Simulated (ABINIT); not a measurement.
**ZnSe (Stilleite): G0W0 in ABINIT against the plane-wave cutoff**

Aim: move the plane-wave cutoff of a G0W0 run on ZnSe (Stilleite) over a wide range.

Method: PBE and many-body steps on it, plane waves, in ABINIT 10.8.3.

## 1. Set-up

It takes space group F-43m (No. 216, cubic). The conventional cell has a = 5.668 Å, b = 5.668 Å, c = 5.668 Å, α = 90.00°, β = 90.00°, γ = 90.00°. Nearest to Zn lie 4 Se at 2.45 Å. Nearest to Se lie 4 Zn at 2.45 Å. Farther neighbours and most contacts between anions are not listed.

Structure file:

```cif
data_structure
_symmetry_space_group_name_H-M 'F-43m'
_symmetry_Int_Tables_number 216
_cell_length_a 5.6676
_cell_length_b 5.6676
_cell_length_c 5.6676
_cell_angle_alpha 90.000
_cell_angle_beta 90.000
_cell_angle_gamma 90.000
_cell_volume 182.05
loop_
_atom_site_label
_atom_site_type_symbol
_atom_site_symmetry_multiplicity
_atom_site_Wyckoff_symbol
_atom_site_fract_x
_atom_site_fract_y
_atom_site_fract_z
_atom_site_occupancy
Zn1 Zn 4 a 0.00000 0.00000 0.00000 1
Se1 Se 4 d 0.25000 0.25000 0.75000 1
```

The cell and positions come from the Crystallography Open Database and are kept as given unless a step says otherwise.

## 2. Empty states on the mesh, 4×4×4 mesh, 318 bands

This step: ABINIT 10.8.3; DFT, PBE, plane waves, norm-conserving pseudopotentials.

The sums over transitions need many empty states on a uniform mesh; this step solves for them.

Input file run.abi:

```
acell 3*1.0 Angstrom
rprim 
  -0.000000000000 2.833800000000 2.833800000000
  2.833800000000 0.000000000000 2.833800000000
  2.833800000000 2.833800000000 -0.000000000000
ntypat 2
znucl 30 34
natom 2
typat 1 2
xred 
  0.000000000000 0.000000000000 0.000000000000
  0.250000000000 0.250000000000 0.250000000000
pp_dirpath "pseudos"
pseudos "Zn.upf, Se.upf"
ecut 39
ngkpt 4 4 4
nshiftk 1
shiftk 0 0 0
kptopt 1
chksymbreak 0
irdden 1
istwfk *1
nband 318
prtvol 0
optdriver 6
gwr_task "HDIAGO"
paral_kgb 0
occopt 1
indata_prefix "in"
outdata_prefix "out"
tmpdata_prefix "tmp"
```

Run with:

```bash
> OMP_NUM_THREADS=1 mpirun -n 8 abinit run.abi > log
```

Numbers of over 12 decimals in the logs are rounded to 6 here.

What it wrote:

```text
.Version 10.8.3 of ABINIT. v10.8.2 released Aug 2026.

 Symmetries : space group F-4 3 m (#216); Bravais cF (face-center cubic)
[... echo of the input left out ...]
== DATASET  1 ==================================================================
-   mpi_nproc: 8, omp_nthreads: 1 (-1 if OMP is not activated)

--- !DatasetInfo
iteration_state: {dtset: 1, }
dimensions: {natom: 2, nkpt: 8, mband: 318, nsppol: 1, nspinor: 1, nspden: 1, mpw: 3591, }
cutoff_energies: {ecut:  39.0, pawecutdg:  -1.0, }
[...]
Direct band gap semiconductor
 Fundamental gap:     1.288 (eV)
   VBM:     3.405 (eV) at k: [ 0.0000E+00,  0.0000E+00,  0.0000E+00]
   CBM:     4.693 (eV) at k: [ 0.0000E+00,  0.0000E+00,  0.0000E+00]
 Direct gap:         1.288 (eV) at k: [ 0.0000E+00,  0.0000E+00,  0.0000E+00]

== END DATASET(S) ==============================================================
================================================================================

 -outvars: echo values of variables after computation  --------
           etotal      0.0000000000E+00
            nband         318
             nkpt           8
          spgroup         216
 [... the other variables as echoed above ...]

 Calculation completed.
```

Wall time 30 s (8 MPI ranks of Intel Xeon Platinum 8488C (Sapphire Rapids), shared host); peak memory 6.1 GiB.

This step gave:

```
gap                                                           : 1.288 eV
k of the valence top                                          : 0, 0, 0
k of the conduction bottom                                    : 0, 0, 0
least direct gap                                              : 1.288 eV
k points computed                                             : 8
lowest point of the top converged band, above the valence top : 189.0183 eV
```

On this mesh the gap is 1.288 eV.

The density comes from a self-consistent run that is not shown.

## 3. Empty states on the mesh, 4×4×4 mesh, 99 bands

Changes to run.abi since step 2:

```diff
@@ -14,3 +14,3 @@
 pseudos "Zn.upf, Se.upf"
-ecut 39
+ecut 23
 ngkpt 4 4 4
@@ -22,3 +22,3 @@
 istwfk *1
-nband 318
+nband 99
 prtvol 0
```

What it wrote:

```text
[banner, memory and clock lines left out]
.Version 10.8.3 of ABINIT. v10.8.2 released Aug 2026.

 Symmetries : space group F-4 3 m (#216); Bravais cF (face-center cubic)
[... echo of the input left out ...]
== DATASET  1 ==================================================================
-   mpi_nproc: 8, omp_nthreads: 1 (-1 if OMP is not activated)

--- !DatasetInfo
iteration_state: {dtset: 1, }
dimensions: {natom: 2, nkpt: 8, mband: 99, nsppol: 1, nspinor: 1, nspden: 1, mpw: 1639, }
cutoff_energies: {ecut:  23.0, pawecutdg:  -1.0, }
[...]
Integrated=    3.6000E+01

 === KS gaps after direct diagonalization ===
 Direct band gap semiconductor
 Fundamental gap:     1.068 (eV)
   VBM:     3.380 (eV) at k: [ 0.0000E+00,  0.0000E+00,  0.0000E+00]
   CBM:     4.448 (eV) at k: [ 0.0000E+00,  0.0000E+00,  0.0000E+00]
 Direct gap:         1.068 (eV) at k: [ 0.0000E+00,  0.0000E+00,  0.0000E+00]

== END DATASET(S) ==============================================================

 -outvars: echo values of variables after computation  --------
           etotal      0.0000000000E+00
            nband          99
             nkpt           8
          spgroup         216
 [... the other variables as echoed above ...]

 Calculation completed.
```

It took 5.1 s on 8 MPI ranks; peak memory 0.85 GiB.

Numbers from this step:

```yaml
gap: 1.068 eV
k_of_the_valence_top: 0, 0, 0
k_of_the_conduction_bottom: 0, 0, 0
least_direct_gap: 1.068 eV
k_points_computed: 8
lowest_point_of_the_top_converged_band_above_the_valence_top: 72.4431 eV
```

On this mesh the gap is 1.068 eV.

## 4. Empty states on the mesh, 4×4×4 mesh, 99 bands

Changes to run.abi since step 3:

```diff
@@ -14,3 +14,3 @@
 pseudos "Zn.upf, Se.upf"
-ecut 23
+ecut 31
 ngkpt 4 4 4
```

What it wrote:

```text
[banner, memory and clock lines left out]
.Version 10.8.3 of ABINIT. v10.8.2 released Aug 2026.

 Symmetries : space group F-4 3 m (#216); Bravais cF (face-center cubic)
[... echo of the input left out ...]
== DATASET  1 ==================================================================
-   mpi_nproc: 8, omp_nthreads: 1 (-1 if OMP is not activated)

--- !DatasetInfo
iteration_state: {dtset: 1, }
dimensions: {natom: 2, nkpt: 8, mband: 99, nsppol: 1, nspinor: 1, nspden: 1, mpw: 2637, }
cutoff_energies: {ecut:  31.0, pawecutdg:  -1.0, }
[...]
Integrated=    3.6000E+01

 === KS gaps after direct diagonalization ===
 Direct band gap semiconductor
 Fundamental gap:     1.284 (eV)
   VBM:     3.401 (eV) at k: [ 0.0000E+00,  0.0000E+00,  0.0000E+00]
   CBM:     4.685 (eV) at k: [ 0.0000E+00,  0.0000E+00,  0.0000E+00]
 Direct gap:         1.284 (eV) at k: [ 0.0000E+00,  0.0000E+00,  0.0000E+00]

== END DATASET(S) ==============================================================

 -outvars: echo values of variables after computation  --------
           etotal      0.0000000000E+00
            nband          99
             nkpt           8
          spgroup         216
 [... the other variables as echoed above ...]

 Calculation completed.
```

Elapsed: 12 s, on 8 MPI ranks; peak memory 3.3 GiB.

This step gave:

```
gap                                                           : 1.284 eV
k of the valence top                                          : 0, 0, 0
k of the conduction bottom                                    : 0, 0, 0
least direct gap                                              : 1.284 eV
k points computed                                             : 8
lowest point of the top converged band, above the valence top : 72.3036 eV
```

On this mesh the gap is 1.284 eV.

## 5. Empty states on the mesh, 4×4×4 mesh, 99 bands

Changes to run.abi since step 4:

```diff
@@ -14,3 +14,3 @@
 pseudos "Zn.upf, Se.upf"
-ecut 31
+ecut 49
 ngkpt 4 4 4
@@ -20,2 +20,3 @@
 chksymbreak 0
+iscf -2
 irdden 1
@@ -23,7 +24,6 @@
 nband 99
+nbdbuf 8
+tolwfr 1e-09
+nstep 60
 prtvol 0
-optdriver 6
-gwr_task "HDIAGO"
-paral_kgb 0
-occopt 1
 indata_prefix "in"
```

What it wrote:

```text
.Version 10.8.3 of ABINIT. v10.8.2 released Aug 2026.

 Symmetries : space group F-4 3 m (#216); Bravais cF (face-center cubic)
[... echo of the input left out ...]
== DATASET  1 ==================================================================
-   mpi_nproc: 8, omp_nthreads: 1 (-1 if OMP is not activated)

--- !DatasetInfo
iteration_state: {dtset: 1, }
dimensions: {natom: 2, nkpt: 8, mband: 99, nsppol: 1, nspinor: 1, nspden: 1, mpw: 5044, }
cutoff_energies: {ecut:  49.0, pawecutdg:  -1.0, }
[...]
2.71920    2.71920    2.85684    2.85684    2.85684    2.90759    2.90759    2.96165
   2.96165    2.96165    2.98583    2.98583    2.98583    3.03186    3.05595    3.05595
   3.05595    3.09031    3.09049
 prteigrs : prtvol=0 or 1, do not print more k-points.

== END DATASET(S) ==============================================================
================================================================================

 -outvars: echo values of variables after computation  --------
            nband          99
             nkpt           8
          spgroup         216
 [... the other variables as echoed above ...]

 Calculation completed.
```

Wall time 16 s (8 MPI ranks); peak memory 0.74 GiB; 2.2 min of CPU time.

This step gave:

```
gap                                                           : 1.288 eV
k of the valence top                                          : 0, 0, 0
k of the conduction bottom                                    : 0, 0, 0
least direct gap                                              : 1.288 eV
k points computed                                             : 8
lowest point of the top converged band, above the valence top : 72.2898 eV
```

On this mesh the gap is 1.288 eV.

## 6. Screening, 4×4×4 mesh, 91 bands, screening to 163.3 eV

The RPA dielectric matrix is built and inverted for each q.

This step: RPA screening on PBE, plane waves, norm-conserving pseudopotentials.

Changes to run.abi since step 5:

```diff
@@ -14,3 +14,3 @@
 pseudos "Zn.upf, Se.upf"
-ecut 49
+ecut 23
 ngkpt 4 4 4
@@ -20,10 +20,11 @@
 chksymbreak 0
-iscf -2
-irdden 1
 istwfk *1
-nband 99
-nbdbuf 8
-tolwfr 1e-09
-nstep 60
-prtvol 0
+occopt 1
+irdwfk 1
+optdriver 3
+nband 91
+ecuteps 6
+inclvkb 2
+awtr 1
+symchi 1
 indata_prefix "in"
```

What it wrote:

```text
.Version 10.8.3 of ABINIT. v10.8.2 released Aug 2026.

 Symmetries : space group F-4 3 m (#216); Bravais cF (face-center cubic)
[... echo of the input left out ...]
== DATASET  1 ==================================================================
-   mpi_nproc: 8, omp_nthreads: 1 (-1 if OMP is not activated)

--- !DatasetInfo
iteration_state: {dtset: 1, }
dimensions: {natom: 2, nkpt: 8, mband: 91, nsppol: 1, nspinor: 1, nspden: 1, mpw: 1639, }
cutoff_energies: {ecut:  23.0, pawecutdg:  -1.0, }
electrons: {nelect:   3.60000000E+01, charge:   0.00000000E+00, occopt:   1.00000000E+00, tsmear:   1.00000000E-02, }

 SCREENING: Calculation of the susceptibility and dielectric matrices

 Based on a program developped by R.W. Godby, V. Olevano, G. Onida, and L. Reining.
 Incorporated in ABINIT by V. Olevano, G.-M. Rignanese, and M. Torrent.
.Using double precision arithmetic ; gwpc =  8

[... cell and pseudopotentials left out ...]
--------------------------------------------------------------------------------

 ==== K-mesh for the wavefunctions ====
 Number of points in the irreducible wedge :     8
[... list of points left out ...]
 Together with 24 symmetry operations and time-reversal symmetry
 yields    64 points in the full Brillouin Zone.

 ==== Q-mesh for the screening function ====
 Number of points in the irreducible wedge :     8
[... list of points left out ...]
 Together with 24 symmetry operations and time-reversal symmetry
 yields    64 points in the full Brillouin Zone.

 setmesh: FFT mesh size selected  =    25x   25x   25
          total number of points  =        15625

 vcoul_init : cutoff-mode = AUXILIARY_FUNCTION
 q-points for optical limit:   1
     1)      0.000010    0.000020    0.000030

- screening: taking advantage of time-reversal symmetry
- Maximum band index for partially occupied states nbvw = 18
- Remaining bands to be divided among processors   nbcw = 73
- Number of bands treated by each node ~9

 Number of electrons calculated from density =   36.0000; Expected =   36.0000
 average of density, n =  0.117211
 r_s =    1.2676
 omega_plasma =   33.0248 [eV]

 calculating chi0 at frequencies [eV] :
  1    0.000000E+00    0.000000E+00
  2    0.000000E+00    3.302477E+01

--------------------------------------------------------------------------------
  q-point number  1        q = ( 0.000000, 0.000000, 0.000000) [r.l.u.]
--------------------------------------------------------------------------------
[... chi0 elements left out ...]
 For q-point:  0.000010 0.000020 0.000030
  dielectric constant =  18.5987
  dielectric constant without local fields =  19.6566

  Average fulfillment of the sum rule on Im[epsilon] for q-point    1 :     41.60  [%]
[... wings left out ...]
  q-point number  2        q = ( 0.250000, 0.000000, 0.000000) [r.l.u.]
--------------------------------------------------------------------------------
[... chi0 elements left out ...]
  Average fulfillment of the sum rule on Im[epsilon] for q-point    2 :     51.87  [%]

 [... 6 further q-points ...]
```

Wall time 9.5 s (8 MPI ranks); peak memory 1.1 GiB.

This step gave:

```yaml
eps_infinity_with_local_fields_on_this_mesh_along_the_program_s_q_direction: 18.60
the_same_without_local_fields: 19.66
plasma_frequency: 33.02 eV
plane_waves_in_the_screening_matrix: 181
```

Local fields lower ε∞ by 5 %. On a Γ-centred mesh this coarse the value itself is usually too large, while a short band sum pulls it down.

## 7. 23 Ha

This step: G0W0 on PBE, plane waves, norm-conserving pseudopotentials.

Changes to run.abi since step 6:

```diff
@@ -23,8 +23,15 @@
 irdwfk 1
-optdriver 3
+optdriver 4
 nband 91
+gwcalctyp 0
+ecutsigx 23
+symsigma 1
+nkptgw 1
+kptgw 
+  0.0000000000 0.0000000000 0.0000000000
+bdgw 
+  16 22
 ecuteps 6
-inclvkb 2
-awtr 1
-symchi 1
+irdscr 1
+ppmodel 1
 indata_prefix "in"
```

What it wrote:

```text
.Version 10.8.3 of ABINIT. v10.8.2 released Aug 2026.

 Symmetries : space group F-4 3 m (#216); Bravais cF (face-center cubic)
[... echo of the input left out ...]
== DATASET  1 ==================================================================
-   mpi_nproc: 8, omp_nthreads: 1 (-1 if OMP is not activated)

--- !DatasetInfo
iteration_state: {dtset: 1, }
dimensions: {natom: 2, nkpt: 8, mband: 91, nsppol: 1, nspinor: 1, nspden: 1, mpw: 1639, }
cutoff_energies: {ecut:  23.0, pawecutdg:  -1.0, }
electrons: {nelect:   3.60000000E+01, charge:   0.00000000E+00, occopt:   1.00000000E+00, tsmear:   1.00000000E-02, }

 SIGMA: Calculation of the GW corrections

 Based on a program developped by R.W. Godby, V. Olevano, G. Onida, and L. Reining.
 Incorporated in ABINIT by V. Olevano, G.-M. Rignanese, and M. Torrent.
.Using double precision arithmetic ; gwpc =  8

[... cell and pseudopotentials left out ...]
--------------------------------------------------------------------------------

 ==== K-mesh for the wavefunctions ====
 Number of points in the irreducible wedge :     8
[... list of points left out ...]
 Together with 24 symmetry operations and time-reversal symmetry
 yields    64 points in the full Brillouin Zone.

 ==== Q-mesh for screening function ====
 Number of points in the irreducible wedge :     8
[... list of points left out ...]
 Together with 24 symmetry operations and time-reversal symmetry
 yields    64 points in the full Brillouin Zone.

 vcoul_init : cutoff-mode = AUXILIARY_FUNCTION
 q-points for optical limit:   1
     1)      0.000010    0.000020    0.000030
 setmesh: FFT mesh size selected  =    36x   36x   36
          total number of points  =        46656

 Number of electrons calculated from density =   36.0000; Expected =   36.0000
 average of density, n =  0.117211
 r_s =    1.2676
 omega_plasma =   33.0248 [eV]

 === KS Band Gaps ===
  >>>> For spin  1
   Minimum direct gap =   1.0680 [eV], located at k-point      :   0.0000  0.0000  0.0000
   Fundamental gap    =   1.0680 [eV], Top of valence bands at :   0.0000  0.0000  0.0000
                                       Bottom of conduction at :   0.0000  0.0000  0.0000
 SIGMA fundamental parameters:
 PLASMON POLE MODEL  1
 number of plane-waves for SigmaX                 1639
 number of plane-waves for SigmaC and W            181
 number of plane-waves for wavefunctions          1639
 number of bands                                    91
 number of independent spin polarizations            1
 number of spinorial components                      1
 number of k-points in IBZ                           8
 number of q-points in IBZ                           8
 number of symmetry operations                      24
 number of k-points in BZ                           64
 number of q-points in BZ                           64
 number of frequencies for dSigma/dE                 9
 frequency step for dSigma/dE [eV]                0.25
 number of omega for Sigma on real axis              0
 max omega for Sigma on real axis  [eV]           0.00
 zcut for avoiding poles [eV]                     0.10

 EPSILON^-1 parameters (SCR file):
 dimension of the eps^-1 matrix on file            181
 dimension of the eps^-1 matrix used               181
 number of plane-waves for wavefunctions          1639
 number of bands                                    91
 number of q-points in IBZ                           8
 number of frequencies                               2
 number of real frequencies                          1
 number of imag frequencies                          1

 matrix elements of self-energy operator (all in [eV])

 Perturbative Calculation

--- !SelfEnergy_ee
iteration_state: {dtset: 1, }
kpoint     : [   0.000,    0.000,    0.000, ]
spin       : 1
KS_gap     :    1.068
QP_gap     :    2.250
Delta_QP_KS:    1.182
data: !SigmaeeData |
     Band     E0 <VxcDFT>   SigX SigC(E0)      Z dSigC/dE  Sig(E)    E-E0       E
       16   3.380 -16.380 -20.162   2.425   0.800  -0.250 -17.465  -1.085   2.295
       17   3.380 -16.380 -20.162   2.425   0.800  -0.250 -17.465  -1.085   2.295
       18   3.380 -16.380 -20.162   2.425   0.800  -0.250 -17.465  -1.085   2.295
       19   4.448 -12.866  -9.179  -3.569   0.815  -0.227 -12.770   0.097   4.545
       20   9.463 -10.752  -5.796  -4.318   0.814  -0.229 -10.233   0.519   9.982
       21   9.463 -10.752  -5.796  -4.318   0.814  -0.229 -10.233   0.519   9.982
       22   9.463 -10.752  -5.796  -4.318   0.814  -0.229 -10.233   0.519   9.983

== END DATASET(S) ==============================================================
================================================================================

 -outvars: echo values of variables after computation  --------
           etotal      0.0000000000E+00
            nband          91
             nkpt           8
          spgroup         216
 [... the other variables as echoed above ...]

 Calculation completed.
```

Run time: 3.3 s. Hardware: 8 MPI ranks; peak memory 0.96 GiB.

This step gave:

```
G0W0 gap on the points computed              : 2.25 eV
starting gap on the mesh                     : 1.068 eV
k of the valence top                         : 0, 0, 0
k of the conduction bottom                   : 0, 0, 0
Z at the valence top                         : 0.8
Z at the conduction bottom                   : 0.815
least direct G0W0 gap on the computed points : 2.25 eV
```

(Continued in part 2 of 2.)

[Paths, hosts, dates, memory and timing lines, banners, echoed tables and standing remarks are left out of the program output.]

[Logs are printed without paths, hosts, clocks, repeated set-up lines and the standing remarks that a program may print on its own settings, such as how far it seeks lower states.]

[Runs of the session that timed out or met a known fault of the program may be left out.]

[Hosts, paths, dates, database ids (printed as entryN), source tags and the programs' standing remarks are cut or masked in the printed files.]

[G0W0 gaps are taken among the corrected bands and points alone; a level outside them can change the order at an edge.]

[Where the unnamed code stands beside ABINIT at settings called matched, ABINIT's density can come from a denser mesh and the files from another edition; pairs whose starting gaps differed by over 0.03 eV were left out, so agreement reads better than it is.]
